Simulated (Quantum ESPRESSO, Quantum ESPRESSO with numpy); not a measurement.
# AlAs under biaxial strain, [111] free, part 2 of 3

How do the gap, the valleys and the masses of AlAs change in a film strained to its substrate, grown along [111]? The cell was relaxed beforehand at this level; its volume lies 3.6 % over that of the starting entry.

Quantum ESPRESSO 7.5; DFT PBE, spin-orbit coupling, plane waves, PseudoDojo fully relativistic norm-conserving pseudopotentials, table fr-pbe-0.4-standard.

So far, gap (eV): step 4 (band edges, strain +0 %) 1.40; step 6 (strain -0.005) 1.36; step 8 (strain 0.005) 1.39.

### Step 9. Cell, strain -1 %

The cell differs from the one that the last finished run ended in (α 60.3 → 59.3°, β 60.3 → 59.3°, γ 60.3 → 59.3°).

The input, relax.in:

```
&CONTROL
  calculation   = 'relax'
  prefix        = 'x'
  outdir        = './tmp'
  pseudo_dir    = './pseudo'
  tprnfor       = .true.
  tstress       = .true.
  forc_conv_thr = 1.5d-04
  etot_conv_thr = 1.0d-06
  nstep         = 40
/
&SYSTEM
  ibrav       = 0
  nat         = 2
  ntyp        = 2
  ecutwfc     = 84.0
  occupations = 'smearing'
  smearing    = 'gaussian'
  degauss     = 0.001
  noncolin    = .true.
  lspinorb    = .true.
/
&ELECTRONS
  conv_thr         = 1.0d-10
  mixing_beta      = 0.7
  electron_maxstep = 100
/
&IONS
/
ATOMIC_SPECIES
 Al     26.9815  Al.upf
 As     74.9216  As.upf
CELL_PARAMETERS angstrom
     0.028756324    2.864290258    2.864290258
     2.864290258    0.028756324    2.864290258
     2.864290258    2.864290258    0.028756324
ATOMIC_POSITIONS crystal
 Al     0.000000000   0.000000000   0.000000000
 As     0.750000000   0.750000000   0.750000000
K_POINTS automatic
 6 6 6 0 0 0
```

Command:

```console
$ OMP_NUM_THREADS=1 mpirun -n 4 pw.x -nk 4 -in relax.in > relax.out
```

The program printed:

```text
[banner, memory and clock lines left out]
Program PWSCF v.7.5

     Message from routine setup:
     using ibrav=0 with symmetry is DISCOURAGED, use correct ibrav instead

     G-vector sticks info

     bravais-lattice index     =            0
     lattice parameter (alat)  =       7.6549  a.u.
     unit-cell volume          =     312.3834 (a.u.)^3
     number of atoms/cell      =            2
     number of atomic types    =            2
[...]
bfgs converged in   5 scf cycles and   4 bfgs steps
     (criteria: energy <  1.0E-06 Ry, force <  1.5E-04 Ry/Bohr)

     End of BFGS Geometry Optimization

     Final energy             =    -216.7888402233 Ry

     File ./tmp/x.bfgs deleted, as requested
Begin final coordinates

ATOMIC_POSITIONS (crystal)
Al              -0.0007235606       -0.0007235606       -0.0007235606
As               0.7507235606        0.7507235606        0.7507235606
End final coordinates

     XML data file, charge density, pseudopotentials, collected wavefunctions
[key lines of the parts left out:]
!    total energy              =    -216.78884022 Ry
the Fermi energy is     6.7141 ev
convergence has been achieved in   3 iterations
```

The job ended after 2.1 min (4 MPI ranks of Intel Xeon at 2.80GHz (Skylake/Cascade Lake), shared host; peak memory 0.17 GiB; 8.4 min of CPU time).

Relaxation path:

```tsv
step	energy less that of the first step (eV)	largest force (eV/Å)
1	0.0000	0.1260
2	-0.0005	0.0814
3	-0.0009	0.0312
4	-0.0009	0.0003
5	-0.0009	0.0003
```

Final coordinates:

```
CELL_PARAMETERS angstrom
0.02876 2.86429 2.86429
2.86429 0.02876 2.86429
2.86429 2.86429 0.02876
ATOMIC_POSITIONS crystal
Al 0.99928 0.99928 0.99928
As 0.75072 0.75072 0.75072
```

With a free strain of +0.51 %, built into this cell, the stress on the free axis is gone.

### Step 10. Band edges, strain -1 %

The input, bands.in:

```
&CONTROL
  verbosity = 'high'
  calculation   = 'bands'
  prefix        = 'x'
  outdir        = './tmp'
  pseudo_dir    = './pseudo'
/
&SYSTEM
  nbnd = 34
  ibrav       = 0
  nat         = 2
  ntyp        = 2
  ecutwfc     = 84.0
  occupations = 'smearing'
  smearing    = 'gaussian'
  degauss     = 0.001
  noncolin    = .true.
  lspinorb    = .true.
/
&ELECTRONS
  diago_full_acc = .true.
  diago_thr_init = 1.0d-9
  conv_thr         = 1.0d-10
  mixing_beta      = 0.7
  electron_maxstep = 100
/
ATOMIC_SPECIES
 Al     26.9815  Al.upf
 As     74.9216  As.upf
CELL_PARAMETERS angstrom
     0.028756324    2.864290258    2.864290258
     2.864290258    0.028756324    2.864290258
     2.864290258    2.864290258    0.028756324
ATOMIC_POSITIONS crystal
 Al    -0.000723561  -0.000723561  -0.000723561
 As     0.750723561   0.750723561   0.750723561
K_POINTS crystal
 212
   0.000000000  0.500000000  0.500000000 1
   0.000183069  0.518234638  0.518234638 1
   0.018234638  0.500183068  0.518234638 1
   0.018234638  0.518234638  0.500183068 1
   0.013023285  0.513023285  0.525787673 1
  -0.012764387  0.512764387  0.500000000 1
   0.013023285  0.525787673  0.513023285 1
  -0.012764387  0.500000000  0.512764387 1
      [... 204 more points cut here ...]
```

Command:

```console
$ OMP_NUM_THREADS=1 mpirun -n 4 pw.x -nk 4 -in bands.in > bands.out
```

The program printed:

```text
[banner, memory and clock lines left out]
Program PWSCF v.7.5

     Atomic positions and unit cell read from directory:
     ./tmp/x.save/

     Message from routine setup:
     using ibrav=0 with symmetry is DISCOURAGED, use correct ibrav instead

     G-vector sticks info

     bravais-lattice index     =            0
     lattice parameter (alat)  =       7.6549  a.u.
     unit-cell volume          =     312.3834 (a.u.)^3
     number of atoms/cell      =            2
     number of atomic types    =            2
     number of electrons       =        18.00
[...]
k = 0.7365-0.0036-0.0036 (  4062 PWs)   bands (ev):

[...]
19.1779  19.1790

          k = 0.7107 0.0222-0.0036 (  4067 PWs)   bands (ev):

[...]
19.4206  19.4245

          k = 0.7107-0.0036 0.0222 (  4067 PWs)   bands (ev):

[...]
19.4206  19.4245

     [... levels at further points cut ...]
          k = 0.0112-0.0112-0.0112 (  4054 PWs)   bands (ev):

[...]
6.4063   6.4071   8.1894   8.1896  10.4440  10.4473  10.5897  10.5924
    10.6116  10.6119  15.0796  15.0797  15.2684  15.2691  15.2696  15.2705
    17.6526  17.6529

     XML data file, pseudopotentials, collected wavefunctions
```

Elapsed: 3.3 min, on 4 MPI ranks; peak memory 0.14 GiB.

Principal masses from central differences at 0.008 and 0.03 1/Å; none where several bands meet, where no mass tensor could be fitted or where the gap at the point is too small for a parabola; 0.04 and 0.08 1/Å away from Γ, extrapolated to zero step, since the plane-wave count jumps with k; none for the valence maximum, since another band lies close below it and the curvature changes within a few kT or between the two step lengths. Band extrema:

```tsv
band	point	k1	k2	k3	valleys in the zone	degeneracy	E - E_VBM (eV)	direct gap there (eV)	m1 (m_e)	m2 (m_e)	m3 (m_e)	DOS mass of one valley (m_e)	conductivity mass (m_e)	non-parabolicity (1/eV)
conduction	(0,0.5,0.5)	0	0.5	0.5	3	2	1.323	3.506	0.213	0.278	0.872	0.372	0.318	-
conduction	Γ	0	0	0	1	2	1.735	1.735	0.0992	0.111	0.111	0.107	0.107	0.67
conduction	(0,0,0.5)	0	0	0.5	3	2	1.881	2.764	0.139	0.145	1.65	0.322	0.204	-
valence	Γ	0	0	0	1	2	0	1.735	-	-	-	-	-	-
```

The gap is 1.323 eV, -75 meV against the first member of the series.

### Step 11. Cell, strain +1 %

The cell differs from the one that the last finished run ended in (α 59.3 → 60.6°, β 59.3 → 60.6°, γ 59.3 → 60.6°; other edges change by under 0.2 %).

relax.in, as its differences from that of step 9:

```diff
@@ -33,5 +33,5 @@
 CELL_PARAMETERS angstrom
-     0.028756324    2.864290258    2.864290258
-     2.864290258    0.028756324    2.864290258
-     2.864290258    2.864290258    0.028756324
+    -0.027839788    2.864977660    2.864977660
+     2.864977660   -0.027839788    2.864977660
+     2.864977660    2.864977660   -0.027839788
 ATOMIC_POSITIONS crystal
```

Command:

```console
$ OMP_NUM_THREADS=1 mpirun -n 4 pw.x -nk 4 -in relax.in > relax.out
```

The program printed:

```text
[banner, memory and clock lines left out]
Program PWSCF v.7.5

     Message from routine setup:
     using ibrav=0 with symmetry is DISCOURAGED, use correct ibrav instead

     G-vector sticks info

     bravais-lattice index     =            0
     lattice parameter (alat)  =       7.6568  a.u.
     unit-cell volume          =     322.0139 (a.u.)^3
     number of atoms/cell      =            2
     number of atomic types    =            2
[...]
bfgs converged in   5 scf cycles and   4 bfgs steps
     (criteria: energy <  1.0E-06 Ry, force <  1.5E-04 Ry/Bohr)

     End of BFGS Geometry Optimization

     Final energy             =    -216.7888758323 Ry

     File ./tmp/x.bfgs deleted, as requested
Begin final coordinates

ATOMIC_POSITIONS (crystal)
Al               0.0006687185        0.0006687185        0.0006687185
As               0.7493312815        0.7493312815        0.7493312815
End final coordinates

     XML data file, charge density, pseudopotentials, collected wavefunctions
[key lines of the parts left out:]
!    total energy              =    -216.78887583 Ry
the Fermi energy is     6.2094 ev
convergence has been achieved in   2 iterations
```

Run time: 1.9 min. Hardware: 4 MPI ranks; peak memory 0.17 GiB; 7.4 min of CPU time.

With a free strain of -0.46 %, built into this cell, the stress on the free axis is gone.

### Step 12. Band edges, strain +1 %

The input, bands.in:

```
&CONTROL
  verbosity = 'high'
  calculation   = 'bands'
  prefix        = 'x'
  outdir        = './tmp'
  pseudo_dir    = './pseudo'
/
&SYSTEM
  nbnd = 34
  ibrav       = 0
  nat         = 2
  ntyp        = 2
  ecutwfc     = 84.0
  occupations = 'smearing'
  smearing    = 'gaussian'
  degauss     = 0.001
  noncolin    = .true.
  lspinorb    = .true.
/
&ELECTRONS
  diago_full_acc = .true.
  diago_thr_init = 1.0d-9
  conv_thr         = 1.0d-10
  mixing_beta      = 0.7
  electron_maxstep = 100
/
ATOMIC_SPECIES
 Al     26.9815  Al.upf
 As     74.9216  As.upf
CELL_PARAMETERS angstrom
    -0.027839788    2.864977660    2.864977660
     2.864977660   -0.027839788    2.864977660
     2.864977660    2.864977660   -0.027839788
ATOMIC_POSITIONS crystal
 Al     0.000668718   0.000668718   0.000668718
 As     0.749331282   0.749331282   0.749331282
K_POINTS crystal
 212
   0.000000000  0.500000000  0.500000000 1
  -0.000177234  0.518239014  0.518239014 1
   0.018239014  0.499822766  0.518239014 1
   0.018239014  0.518239014  0.499822766 1
   0.012771608  0.512771608  0.525793861 1
  -0.013022254  0.513022254  0.500000000 1
   0.012771608  0.525793861  0.512771608 1
  -0.013022254  0.500000000  0.513022254 1
      [... 204 more points cut here ...]
```

Command:

```console
$ OMP_NUM_THREADS=1 mpirun -n 4 pw.x -nk 4 -in bands.in > bands.out
```

The program printed:

```text
[banner, memory and clock lines left out]
Program PWSCF v.7.5

     Atomic positions and unit cell read from directory:
     ./tmp/x.save/

     Message from routine setup:
     using ibrav=0 with symmetry is DISCOURAGED, use correct ibrav instead

     G-vector sticks info

     bravais-lattice index     =            0
     lattice parameter (alat)  =       7.6568  a.u.
     unit-cell volume          =     322.0139 (a.u.)^3
     number of atoms/cell      =            2
     number of atomic types    =            2
     number of electrons       =        18.00
[...]
k = 0.7295 0.0034 0.0034 (  4184 PWs)   bands (ev):

[...]
18.7157  18.7166

          k = 0.7037 0.0292 0.0034 (  4183 PWs)   bands (ev):

[...]
18.8766  18.8805

          k = 0.7037 0.0034 0.0292 (  4183 PWs)   bands (ev):

[...]
18.8766  18.8805

     [... levels at further points cut ...]
          k = 0.0112-0.0112-0.0112 (  4214 PWs)   bands (ev):

[...]
6.0877   6.0912   7.6377   7.6381  10.1030  10.1055  10.1276  10.1279
    10.2818  10.2839  14.5941  14.5942  14.8822  14.8830  14.8836  14.8845
    17.2167  17.2168

     XML data file, pseudopotentials, collected wavefunctions
```

Run time: 4.7 min. Hardware: 4 MPI ranks; peak memory 0.14 GiB; 18 min of CPU time.

Principal masses from central differences at 0.008 and 0.03 1/Å; none where several bands meet, where no mass tensor could be fitted or where the gap at the point is too small for a parabola; 0.04 and 0.08 1/Å away from Γ, extrapolated to zero step, since the plane-wave count jumps with k; none for the valence maximum, since another band lies close below it and the curvature changes within a few kT or between the two step lengths. Band extrema:

```tsv
band	point	k1	k2	k3	valleys in the zone	degeneracy	E - E_VBM (eV)	direct gap there (eV)	m1 (m_e)	m2 (m_e)	m3 (m_e)	DOS mass of one valley (m_e)	conductivity mass (m_e)	non-parabolicity (1/eV)
conduction	(0,0.5,0.5)	0	0.5	0.5	3	2	1.373	3.493	0.216	0.283	0.913	0.383	0.324	-
conduction	Γ	0	0	0	1	2	1.505	1.505	0.0944	0.0944	0.102	0.0969	0.0968	0.73
conduction	(0,0,0.5)	0	0	0.5	3	2	1.854	2.673	0.138	0.143	1.67	0.32	0.202	-
valence	Γ	0	0	0	1	2	0	1.505	-	-	-	-	-	-
```

The gap is 1.373 eV, -25 meV against the first member of the series.

### Step 13. The series

This step: DFT PBE, spin-orbit coupling, plane waves, PseudoDojo fully relativistic norm-conserving pseudopotentials, table fr-pbe-0.4-standard (Quantum ESPRESSO with numpy post-processing).

In-plane strain imposed, axis 111 free; members that ran out of time are missing. Series, by row:

```tsv
imposed strain	strain of the first free axis	strain of the second free axis	pressure (GPa)	volume (Å³/atom)	gap (eV)	VBM	CBM	electron conductivity mass (m_e)	hole conductivity mass (m_e)	next valence level below the top (eV)	next conduction valley above the bottom (eV)
-0.01	0.00506	-	1.07	23.14	1.323	Γ	(0,0.5,0.5)	0.318	-	0.0721	0.412
-0.005	0.00265	-	0.53	23.32	1.363	Γ	(0,0.5,0.5)	0.319	-	0.0388	0.3427
0	1.70e-4	-	0.01	23.5	1.398	Γ	(0,0.5,0.5)	0.321	0.658	-	0.2729
0.005	-0.00223	-	-0.49	23.68	1.389	Γ	(0,0.5,0.5)	0.323	-	0.0391	0.2022
0.01	-0.00458	-	-0.97	23.86	1.373	Γ	(0,0.5,0.5)	0.324	-	0.0795	0.1315
```

### Step 14. Cell, strain -2 %

A run of this session that gave no result, listed at the end.

This step: DFT PBE, spin-orbit coupling, plane waves, PseudoDojo fully relativistic norm-conserving pseudopotentials, table fr-pbe-0.4-standard (Quantum ESPRESSO 7.5).

The cell differs from the one that the last finished run ended in (α 60.6 → 58.7°, β 60.6 → 58.7°, γ 60.6 → 58.7°; other edges change by under 0.2 %).

relax.in, as its differences from that of step 11:

```diff
@@ -33,5 +33,5 @@
 CELL_PARAMETERS angstrom
-    -0.027839788    2.864977660    2.864977660
-     2.864977660   -0.027839788    2.864977660
-     2.864977660    2.864977660   -0.027839788
+     0.055679575    2.862571753    2.862571753
+     2.862571753    0.055679575    2.862571753
+     2.862571753    2.862571753    0.055679575
 ATOMIC_POSITIONS crystal
```

Command:

```console
$ OMP_NUM_THREADS=1 mpirun -n 4 pw.x -nk 4 -in relax.in > relax.out
```

The program printed:

```text
[banner, memory and clock lines left out]
Program PWSCF v.7.5

     Message from routine setup:
     using ibrav=0 with symmetry is DISCOURAGED, use correct ibrav instead

     G-vector sticks info

     bravais-lattice index     =            0
     lattice parameter (alat)  =       7.6509  a.u.
     unit-cell volume          =     307.3532 (a.u.)^3
     number of atoms/cell      =            2
     number of atomic types    =            2
     number of electrons       =        18.00
     number of Kohn-Sham states=           26
     kinetic-energy cutoff     =      84.0000  Ry
     charge density cutoff     =     336.0000  Ry
     scf convergence threshold =      1.0E-10
     mixing beta               =       0.7000
     number of iterations used =            8  plain     mixing
     energy convergence thresh.=      1.0E-06
     force convergence thresh. =      1.5E-04
     Exchange-correlation= PBE
                           (   1   4   3   4   0   0   0)
     nstep                     =           40

     Non magnetic calculation with spin-orbit

     celldm(1)=   7.650879  celldm(2)=   0.000000  celldm(3)=   0.000000
     celldm(4)=   0.000000  celldm(5)=   0.000000  celldm(6)=   0.000000

     crystal axes: (cart. coord. in units of alat)
               a(1) = (   0.013753   0.707040   0.707040 )
               a(2) = (   0.707040   0.013753   0.707040 )
               a(3) = (   0.707040   0.707040   0.013753 )

     reciprocal axes: (cart. coord. in units 2 pi/alat)
               b(1) = ( -0.728148  0.714255  0.714255 )
               b(2) = (  0.714255 -0.728148  0.714255 )
               b(3) = (  0.714255  0.714255 -0.728148 )

     PseudoPot. # 1 for Al read from file:
     ./pseudo/Al.upf
     Pseudo is Norm-conserving + core correction, Zval =  3.0
     Using radial grid of 1876 points, 10 beta functions with:
                l(1) =   0
                l(2) =   0
                l(3) =   1
[...]
PseudoPot. # 2 for As read from file:
     ./pseudo/As.upf
     Pseudo is Norm-conserving + core correction, Zval = 15.0
     Using radial grid of 1358 points, 10 beta functions with:
[...]
l(9) =   2
               l(10) =   2

     atomic species   valence    mass     pseudopotential
     Al                3.00    26.98150     Al( 1.00)
     As               15.00    74.92160     As( 1.00)

      6 Sym. Ops. (no inversion) found

   Cartesian axes

     site n.     atom                  positions (alat units)
         1        Al     tau(   1) = (   0.0000000   0.0000000   0.0000000  )
         2        As     tau(   2) = (   1.0708743   1.0708743   1.0708743  )

     number of k points=    32  Gaussian smearing, width (Ry)=  0.0010
[...]
k = 0.0000-0.2404 0.2404 (  3999 PWs)   bands (ev):

[...]
k = 0.4762-0.0046-0.0046 (  4013 PWs)   bands (ev):

[...]
k = 0.2358 0.2358-0.0046 (  3975 PWs)   bands (ev):

[...]
k = 0.3548 0.1144 0.1144 (  3990 PWs)   bands (ev):

[...]
k =-0.5975 0.3641-0.1167 (  3988 PWs)   bands (ev):

[...]
k = 0.2335 0.2335 0.2335 (  3963 PWs)   bands (ev):

[...]
k =-0.3618-0.3618 0.8402 (  3997 PWs)   bands (ev):

[...]
k =-0.2427-0.2427 0.7189 (  4004 PWs)   bands (ev):

[...]
k =-0.9570 0.2450 0.2450 (  4003 PWs)   bands (ev):

[...]
k =-0.8379 0.3641 0.1237 (  4016 PWs)   bands (ev):

[...]
13.7001  13.7103

          k =-0.3502-0.3502-0.3502 (  4008 PWs)   bands (ev):

[...]
-27.6667 -27.6667  -4.0605  -4.0605   0.8381   0.8381   5.6956   5.6956
     5.8722   5.8722   8.8435   8.8435  11.2844  11.2844  11.3022  11.3022
    14.3581  14.3581

     the Fermi energy is     6.9631 ev

!    total energy              =    -216.78778913 Ry
     estimated scf accuracy    <          1.2E-12 Ry
     smearing contrib. (-TS)   =      -0.00000000 Ry
     internal energy E=F+TS    =    -216.78778913 Ry

     The total energy is F=E-TS. E is the sum of the following terms:
     one-electron contribution =    -135.22909708 Ry
     hartree contribution      =      75.00867578 Ry
     xc contribution           =     -49.68651967 Ry
     ewald contribution        =    -106.88084817 Ry

     convergence has been achieved in   6 iterations

     Forces acting on atoms (cartesian axes, Ry/au):

     atom    1 type  1   force =     0.00003881    0.00003881    0.00003881
     atom    2 type  2   force =    -0.00003881   -0.00003881   -0.00003881

     Total force =     0.000095     Total SCF correction =     0.000011
     SCF correction compared to forces is large: reduce conv_thr to get better values

     Computing stress (Cartesian axis) and pressure

          total   stress  (Ry/bohr**3)                   (kbar)     P=       22.76
[...]
-0.00007227   0.00015473  -0.00007227          -10.63       22.76      -10.63
  -0.00007227  -0.00007227   0.00015473          -10.63      -10.63       22.76

     Energy error            =      1.6E-05 Ry
     Gradient error          =      3.9E-05 Ry/Bohr

     number of scf cycles    =   4
     number of bfgs steps    =   3

     energy             old  =    -216.7877731803 Ry
     energy             new  =    -216.7877891286 Ry

     CASE: energy            _new < energy            _old

     new trust radius        =       0.0001794791 bohr
     new conv_thr            =            1.0E-12 Ry

ATOMIC_POSITIONS (crystal)
Al              -0.0014326217       -0.0014326217       -0.0014326217
As               0.7514326217        0.7514326217        0.7514326217

     Writing config-only to output data dir ./tmp/x.save/ :
     XML data file
     NEW-OLD atomic charge density approx. for the potential

     per-process dynamical memory:    82.1 Mb

     Self-consistent Calculation

     iteration #  1     ecut=    84.00 Ry     beta= 0.70
     Davidson diagonalization with overlap
```

Elapsed: 3.1 min, on 4 MPI ranks; peak memory 0.14 GiB.

The run was cut off at the time limit before the relaxation met all its tests.

(Part 2 of 3 ends here.)

[Launcher and loader lines and one remark on files are left out of these logs.]

[Logs are printed without paths, hosts, clocks, repeated set-up lines and the standing remarks that a program may print on its own settings, such as how far it seeks lower states.]

[Hosts, paths, dates, database ids (printed as entryN), source tags and the programs' standing remarks are cut or masked in the printed files.]
